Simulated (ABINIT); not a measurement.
## Selenium (P3_121, 3 atoms a cell): a self-consistent loop beyond G0W0, cycle by cycle

Aim: iterate the self-energy on Selenium (P3_121, 3 atoms a cell) and follow the gap from cycle to cycle.

Method: PBE and many-body steps on it, plane waves, in ABINIT 10.8.3.

**Experimental background.**

- Gap 1.68 eV: quasiparticle gap from dI/dV; STS; 78 K; film (ultrathin trigonal Se film on Te film) (“Selenium / Tellurium Two-Dimensional Structures: from Isovalent Se Dopants in Te to Atomically Thin Se Films”, 2023, arxiv:2307.02723).

- Gap 1.95 ± 0.04 eV: optical gap from Tauc plot, consistent with EQE derivative; UV-vis absorption; film (evaporated film annealed at 200 C for 2 min) (“Ultrathin high band gap solar cells with improved efficiencies from the world’s oldest photovoltaic material”, 2017, pmc:5613033).

Report form: the programs' logs are mostly left out.

## (1) Starting point

Symmetry: P3_121, No. 152, trigonal system. Conventional cell: a = 4.366 Å, b = 4.366 Å, c = 4.954 Å, α = 90.00°, β = 90.00°, γ = 120.00°. Nearest to Se lie 2 Se at 2.37 Å.

As a file:

```cif
data_structure
_symmetry_space_group_name_H-M 'P3_121'
_symmetry_Int_Tables_number 152
_cell_length_a 4.3662
_cell_length_b 4.3662
_cell_length_c 4.9536
_cell_angle_alpha 90.000
_cell_angle_beta 90.000
_cell_angle_gamma 120.000
_cell_volume 81.78
loop_
_atom_site_label
_atom_site_type_symbol
_atom_site_symmetry_multiplicity
_atom_site_Wyckoff_symbol
_atom_site_fract_x
_atom_site_fract_y
_atom_site_fract_z
_atom_site_occupancy
Se1 Se 3 a 0.22540 0.00000 0.33333 1
```

The cell and positions come from the Crystallography Open Database and are kept as given unless a step says otherwise.

## (2) Empty states on the mesh, 3×3×2 mesh, 105 bands

This step: ABINIT 10.8.3; DFT, PBE, plane waves, norm-conserving pseudopotentials.

The sums over transitions need many empty states on a uniform mesh; this step solves for them.

Input file run.abi:

```
acell 3*1.0 Angstrom
rprim 
  4.366199999998 0.000000000000 0.000000000000
  -2.183099999999 3.781240118002 0.000000000000
  0.000000000000 0.000000000000 4.953600000000
ntypat 1
znucl 34
natom 3
typat 1 1 1
xred 
  0.225400000000 -0.000000000000 0.333333333333
  -0.000000000000 0.225400000000 0.666666666667
  0.774600000000 0.774600000000 0.000000000000
pp_dirpath "pseudos"
pseudos "Se.upf"
ecut 48
ngkpt 3 3 2
nshiftk 1
shiftk 0 0 0
kptopt 1
chksymbreak 0
iscf -2
irdden 1
istwfk *1
nband 105
nbdbuf 8
tolwfr 1e-09
nstep 60
prtvol 0
indata_prefix "in"
outdata_prefix "out"
tmpdata_prefix "tmp"
```

Command:

```console
$ OMP_NUM_THREADS=1 mpirun -n 4 abinit run.abi > log
```

Run time: 43 s. Hardware: 4 MPI ranks of Intel Xeon 6975P-C (Granite Rapids), shared host; peak memory 0.44 GiB; 2.9 min of CPU time.

Numbers from this step:

```
gap                                                           : 1.265 eV
k of the valence top                                          : 0.3333, 0.3333, 0.5
k of the conduction bottom                                    : 0.3333, 0.3333, 0.5
least direct gap                                              : 1.265 eV
k points computed                                             : 6
lowest point of the top converged band, above the valence top : 39.71 eV
```

On this mesh the gap is 1.265 eV.

The density comes from a self-consistent run that is not shown.

## (3) Screening, 3×3×2 mesh, 97 bands, screening to 108.8 eV

The RPA dielectric matrix is built and inverted for each q.

This step: RPA screening on PBE, plane waves, norm-conserving pseudopotentials.

Edit run.abi of step 2 so:

```diff
@@ -21,10 +21,11 @@
 chksymbreak 0
-iscf -2
-irdden 1
 istwfk *1
-nband 105
-nbdbuf 8
-tolwfr 1e-09
-nstep 60
-prtvol 0
+occopt 1
+irdwfk 1
+optdriver 3
+nband 97
+ecuteps 4
+inclvkb 2
+awtr 1
+symchi 1
 indata_prefix "in"
```

The job ended after 49 s (4 MPI ranks; peak memory 1.7 GiB).

This step gave:

* ε∞ with local fields, on this mesh, along the program's q direction: 15.65
* the same without local fields: 17.81
* plasma frequency: 34.84 eV
* plane waves in the screening matrix: 225

Local fields lower ε∞ by 12 %. On a Γ-centred mesh this coarse the value itself is usually too large, while a short band sum pulls it down.

## (4) G0W0

The self-energy is evaluated for the states that the input lists, and the levels follow from it, in one-shot runs by the linearised quasiparticle equation.

This step: G0W0 on PBE, plane waves, norm-conserving pseudopotentials.

Edit run.abi of step 3 so:

```diff
@@ -24,8 +24,17 @@
 irdwfk 1
-optdriver 3
+optdriver 4
 nband 97
+gwcalctyp 0
+ecutsigx 48
+symsigma 1
+nkptgw 2
+kptgw 
+  0.3333333333 0.3333333333 0.5000000000
+  0.0000000000 0.0000000000 0.0000000000
+bdgw 
+  35 39
+  34 38
 ecuteps 4
-inclvkb 2
-awtr 1
-symchi 1
+irdscr 1
+ppmodel 1
 indata_prefix "in"
```

Run time: 7.3 s. Hardware: 4 MPI ranks; peak memory 1.1 GiB; 29 s of CPU time.

This step gave:

```
G0W0 gap on the points computed              : 1.916 eV
starting gap on the mesh                     : 1.265 eV
k of the valence top                         : 0.3333, 0.3333, 0.5
k of the conduction bottom                   : 0.3333, 0.3333, 0.5
Z at the valence top                         : 0.783
Z at the conduction bottom                   : 0.787
least direct G0W0 gap on the computed points : 1.916 eV
```

The gap on the mesh goes from 1.27 eV to 1.92 eV, a correction of +0.65 eV.

## (5) QSGW, cycle 1

This step: QSGW on PBE, plane waves, norm-conserving pseudopotentials.

Edit run.abi of step 4 so:

```diff
@@ -26,12 +26,20 @@
 nband 97
-gwcalctyp 0
+gwcalctyp 28
 ecutsigx 48
-symsigma 1
-nkptgw 2
+symsigma 0
+nkptgw 6
 kptgw 
+  0.0000000000 0.0000000000 0.0000000000
+  0.3333333333 0.0000000000 0.0000000000
+  0.3333333333 0.3333333333 0.0000000000
+  0.0000000000 0.0000000000 0.5000000000
+  0.3333333333 0.0000000000 0.5000000000
   0.3333333333 0.3333333333 0.5000000000
-  0.0000000000 0.0000000000 0.0000000000
 bdgw 
-  35 39
-  34 38
+  31 53
+  31 53
+  31 53
+  31 53
+  31 53
+  31 53
 ecuteps 4
@@ -39,2 +47,3 @@
 ppmodel 1
+rhoqpmix 0.3
 indata_prefix "in"
```

The job ended after 2 min (4 MPI ranks; peak memory 2.5 GiB; 8 min of CPU time).

Numbers from this step:

```yaml
quasiparticle_gap_on_the_mesh: 1.973 eV
gap_of_the_density_functional_on_the_mesh: 1.265 eV
k_of_the_valence_top: 0.3333, 0.3333, 0.5
k_of_the_conduction_bottom: 0, 0, 0.5
z_at_the_valence_top: 1
z_at_the_conduction_bottom: 1
least_direct_quasiparticle_gap_on_the_computed_points: 2.065 eV
```

Against G0W0 in ABINIT (3×3×2 mesh, 97 bands, screening to 108.8 eV, Godby-Needs plasmon pole), the gap moves by +0.057 eV.

## (6) Screening, 3×3×2 mesh, 97 bands, screening to 108.8 eV

This step: RPA screening on PBE, plane waves, norm-conserving pseudopotentials.

Input file run.abi:

```
acell 3*1.0 Angstrom
rprim 
  4.366199999998 0.000000000000 0.000000000000
  -2.183099999999 3.781240118002 0.000000000000
  0.000000000000 0.000000000000 4.953600000000
ntypat 1
znucl 34
natom 3
typat 1 1 1
xred 
  0.225400000000 -0.000000000000 0.333333333333
  -0.000000000000 0.225400000000 0.666666666667
  0.774600000000 0.774600000000 0.000000000000
pp_dirpath "pseudos"
pseudos "Se.upf"
ecut 48
ngkpt 3 3 2
nshiftk 1
shiftk 0 0 0
kptopt 1
chksymbreak 0
istwfk *1
occopt 1
irdwfk 1
optdriver 3
nband 97
ecuteps 4
inclvkb 2
awtr 1
symchi 1
gwcalctyp 28
mbpt_sciss 0.914 eV
nqptdm 1
qptdm 
  0 0 0
indata_prefix "in"
outdata_prefix "out"
tmpdata_prefix "tmp"
```

Wall time 24 s (4 MPI ranks); peak memory 1.7 GiB; 95 s of CPU time.

This step gave:

```yaml
eps_infinity_with_local_fields_on_this_mesh_along_the_program_s_q_direction: 11.74
the_same_without_local_fields: 13.26
plasma_frequency: 34.84 eV
plane_waves_in_the_screening_matrix: 225
```

This screening uses the functional's bands under a rigid shift, the mean opening of the cycle before.

## (7) Screening, 3×3×2 mesh, 97 bands, screening to 108.8 eV

This step: RPA screening on PBE from quasiparticle energies and orbitals, plane waves, norm-conserving pseudopotentials.

Edit run.abi of step 6 so:

```diff
@@ -30,7 +30,11 @@
 symchi 1
+irdqps 1
 gwcalctyp 28
-mbpt_sciss 0.914 eV
-nqptdm 1
+nqptdm 5
 qptdm 
-  0 0 0
+  0.3333333333 0.0000000000 0.0000000000
+  0.3333333333 0.3333333333 0.0000000000
+  0.0000000000 0.0000000000 0.5000000000
+  0.3333333333 0.0000000000 0.5000000000
+  0.3333333333 0.3333333333 0.5000000000
 indata_prefix "in"
```

Input file mrgscr.stdin:

```
2
merged
q0_SCR
out_SCR
1
```

Command:

```console
$ OMP_NUM_THREADS=1 mpirun -n 4 abinit run.abi > log; mrgscr < mrgscr.stdin
```

Run time: 29 s. Hardware: 4 MPI ranks; peak memory 1.6 GiB.

Numbers from this step:

| Property | Result |
| --- | --- |
| plasma frequency | 34.84 eV |
| plane waves in the screening matrix | 225 |

This screening reads the quasiparticle levels of the cycle before.

## (8) QSGW, cycle 2

The corrected levels of the last cycle go back in.

This step: QSGW on PBE, plane waves, norm-conserving pseudopotentials.

Edit run.abi of step 7 so:

```diff
@@ -24,12 +24,10 @@
 irdwfk 1
-optdriver 3
+optdriver 4
 nband 97
-ecuteps 4
-inclvkb 2
-awtr 1
-symchi 1
-irdqps 1
 gwcalctyp 28
-nqptdm 5
-qptdm 
+ecutsigx 48
+symsigma 0
+nkptgw 6
+kptgw 
+  0.0000000000 0.0000000000 0.0000000000
   0.3333333333 0.0000000000 0.0000000000
@@ -39,2 +37,14 @@
   0.3333333333 0.3333333333 0.5000000000
+bdgw 
+  31 53
+  31 53
+  31 53
+  31 53
+  31 53
+  31 53
+ecuteps 4
+irdscr 1
+ppmodel 1
+irdqps 1
+rhoqpmix 0.3
 indata_prefix "in"
```

Command:

```console
$ OMP_NUM_THREADS=1 mpirun -n 4 abinit run.abi > log
```

Run time: 2 min. Hardware: 4 MPI ranks; peak memory 2.5 GiB; 8 min of CPU time.

This step gave:

```
quasiparticle gap on the mesh                         : 2.051 eV
gap of the density functional on the mesh             : 1.265 eV
k of the valence top                                  : 0.3333, 0.3333, 0.5
k of the conduction bottom                            : 0, 0, 0.5
least direct quasiparticle gap on the computed points : 2.118 eV
```

Against the cycle before, the gap moves by +0.078 eV.

## (9) Screening, 3×3×2 mesh, 97 bands, screening to 108.8 eV

This step: RPA screening on PBE, plane waves, norm-conserving pseudopotentials.

Input file run.abi:

```
acell 3*1.0 Angstrom
rprim 
  4.366199999998 0.000000000000 0.000000000000
  -2.183099999999 3.781240118002 0.000000000000
  0.000000000000 0.000000000000 4.953600000000
ntypat 1
znucl 34
natom 3
typat 1 1 1
xred 
  0.225400000000 -0.000000000000 0.333333333333
  -0.000000000000 0.225400000000 0.666666666667
  0.774600000000 0.774600000000 0.000000000000
pp_dirpath "pseudos"
pseudos "Se.upf"
ecut 48
ngkpt 3 3 2
nshiftk 1
shiftk 0 0 0
kptopt 1
chksymbreak 0
istwfk *1
occopt 1
irdwfk 1
optdriver 3
nband 97
ecuteps 4
inclvkb 2
awtr 1
symchi 1
gwcalctyp 28
mbpt_sciss 0.986 eV
nqptdm 1
qptdm 
  0 0 0
indata_prefix "in"
outdata_prefix "out"
tmpdata_prefix "tmp"
```

Run time: 25 s. Hardware: 4 MPI ranks; peak memory 1.7 GiB; 97 s of CPU time.

Numbers from this step:

```yaml
eps_infinity_with_local_fields_on_this_mesh_along_the_program_s_q_direction: 11.54
the_same_without_local_fields: 13.02
plasma_frequency: 34.84 eV
plane_waves_in_the_screening_matrix: 225
```

This screening uses the functional's bands under a rigid shift, the mean opening of the cycle before.

## (10) Screening, 3×3×2 mesh, 97 bands, screening to 108.8 eV

This step: RPA screening on PBE from quasiparticle energies and orbitals, plane waves, norm-conserving pseudopotentials.

Edit run.abi of step 9 so:

```diff
@@ -30,7 +30,11 @@
 symchi 1
+irdqps 1
 gwcalctyp 28
-mbpt_sciss 0.986 eV
-nqptdm 1
+nqptdm 5
 qptdm 
-  0 0 0
+  0.3333333333 0.0000000000 0.0000000000
+  0.3333333333 0.3333333333 0.0000000000
+  0.0000000000 0.0000000000 0.5000000000
+  0.3333333333 0.0000000000 0.5000000000
+  0.3333333333 0.3333333333 0.5000000000
 indata_prefix "in"
```

mrgscr.stdin is that of step 7.

Command:

```console
$ OMP_NUM_THREADS=1 mpirun -n 4 abinit run.abi > log; mrgscr < mrgscr.stdin
```

It took 30 s on 4 MPI ranks; peak memory 1.6 GiB; 2 min of CPU time.

Numbers from this step:

```
plasma frequency                    : 34.84 eV
plane waves in the screening matrix : 225
```

This screening reads the quasiparticle levels of the cycle before.

## (11) QSGW, cycle 3

This step: QSGW on PBE, plane waves, norm-conserving pseudopotentials.

Edit run.abi of step 10 so:

```diff
@@ -24,12 +24,10 @@
 irdwfk 1
-optdriver 3
+optdriver 4
 nband 97
-ecuteps 4
-inclvkb 2
-awtr 1
-symchi 1
-irdqps 1
 gwcalctyp 28
-nqptdm 5
-qptdm 
+ecutsigx 48
+symsigma 0
+nkptgw 6
+kptgw 
+  0.0000000000 0.0000000000 0.0000000000
   0.3333333333 0.0000000000 0.0000000000
@@ -39,2 +37,14 @@
   0.3333333333 0.3333333333 0.5000000000
+bdgw 
+  31 53
+  31 53
+  31 53
+  31 53
+  31 53
+  31 53
+ecuteps 4
+irdscr 1
+ppmodel 1
+irdqps 1
+rhoqpmix 0.3
 indata_prefix "in"
```

Command:

```console
$ OMP_NUM_THREADS=1 mpirun -n 4 abinit run.abi > log
```

The job ended after 2 min (4 MPI ranks; peak memory 2.5 GiB; 7.9 min of CPU time).

This step gave:

| Item | Value |
| --- | --- |
| quasiparticle gap on the mesh | 2.107 eV |
| gap of the density functional on the mesh | 1.265 eV |
| k of the valence top | 0.3333, 0.3333, 0.5 |
| k of the conduction bottom | 0, 0, 0.5 |
| least direct quasiparticle gap on the computed points | 2.14 eV |

Against the cycle before, the gap moves by +0.056 eV.

## (12) Screening, 3×3×2 mesh, 97 bands, screening to 108.8 eV

This step: RPA screening on PBE, plane waves, norm-conserving pseudopotentials.

Input file run.abi:

```
acell 3*1.0 Angstrom
rprim 
  4.366199999998 0.000000000000 0.000000000000
  -2.183099999999 3.781240118002 0.000000000000
  0.000000000000 0.000000000000 4.953600000000
ntypat 1
znucl 34
natom 3
typat 1 1 1
xred 
  0.225400000000 -0.000000000000 0.333333333333
  -0.000000000000 0.225400000000 0.666666666667
  0.774600000000 0.774600000000 0.000000000000
pp_dirpath "pseudos"
pseudos "Se.upf"
ecut 48
ngkpt 3 3 2
nshiftk 1
shiftk 0 0 0
kptopt 1
chksymbreak 0
istwfk *1
occopt 1
irdwfk 1
optdriver 3
nband 97
ecuteps 4
inclvkb 2
awtr 1
symchi 1
gwcalctyp 28
mbpt_sciss 1.014 eV
nqptdm 1
qptdm 
  0 0 0
indata_prefix "in"
outdata_prefix "out"
tmpdata_prefix "tmp"
```

The job ended after 24 s (4 MPI ranks; peak memory 1.7 GiB; 96 s of CPU time).

Numbers from this step:

```
ε∞ with local fields, on this mesh, along the program's q direction : 11.46
the same without local fields                                       : 12.93
plasma frequency                                                    : 34.84 eV
plane waves in the screening matrix                                 : 225
```

This screening uses the functional's bands under a rigid shift, the mean opening of the cycle before.

## (13) Screening, 3×3×2 mesh, 97 bands, screening to 108.8 eV

This step: RPA screening on PBE from quasiparticle energies and orbitals, plane waves, norm-conserving pseudopotentials.

Edit run.abi of step 12 so:

```diff
@@ -30,7 +30,11 @@
 symchi 1
+irdqps 1
 gwcalctyp 28
-mbpt_sciss 1.014 eV
-nqptdm 1
+nqptdm 5
 qptdm 
-  0 0 0
+  0.3333333333 0.0000000000 0.0000000000
+  0.3333333333 0.3333333333 0.0000000000
+  0.0000000000 0.0000000000 0.5000000000
+  0.3333333333 0.0000000000 0.5000000000
+  0.3333333333 0.3333333333 0.5000000000
 indata_prefix "in"
```

mrgscr.stdin is that of step 10.

Command:

```console
$ OMP_NUM_THREADS=1 mpirun -n 4 abinit run.abi > log; mrgscr < mrgscr.stdin
```

It took 29 s on 4 MPI ranks; peak memory 1.6 GiB.

This step gave:

```
plasma frequency                    : 34.84 eV
plane waves in the screening matrix : 225
```

This screening reads the quasiparticle levels of the cycle before.

(Part 1 of 2 ends here.)

[Paths, hosts, dates, memory and timing lines, banners, echoed tables and standing remarks are left out of the program output.]

[Logs are printed without paths, hosts, clocks, repeated set-up lines and the standing remarks that a program may print on its own settings, such as how far it seeks lower states.]

[Runs of the session that timed out or met a known fault of the program may be left out.]

[Hosts, paths, dates, database ids (printed as entryN), source tags and the programs' standing remarks are cut or masked in the printed files.]

[G0W0 gaps are taken among the corrected bands and points alone; a level outside them can change the order at an edge.]

[Where the unnamed code stands beside ABINIT at settings called matched, ABINIT's density can come from a denser mesh and the files from another edition; pairs whose starting gaps differed by over 0.03 eV were left out, so agreement reads better than it is.]
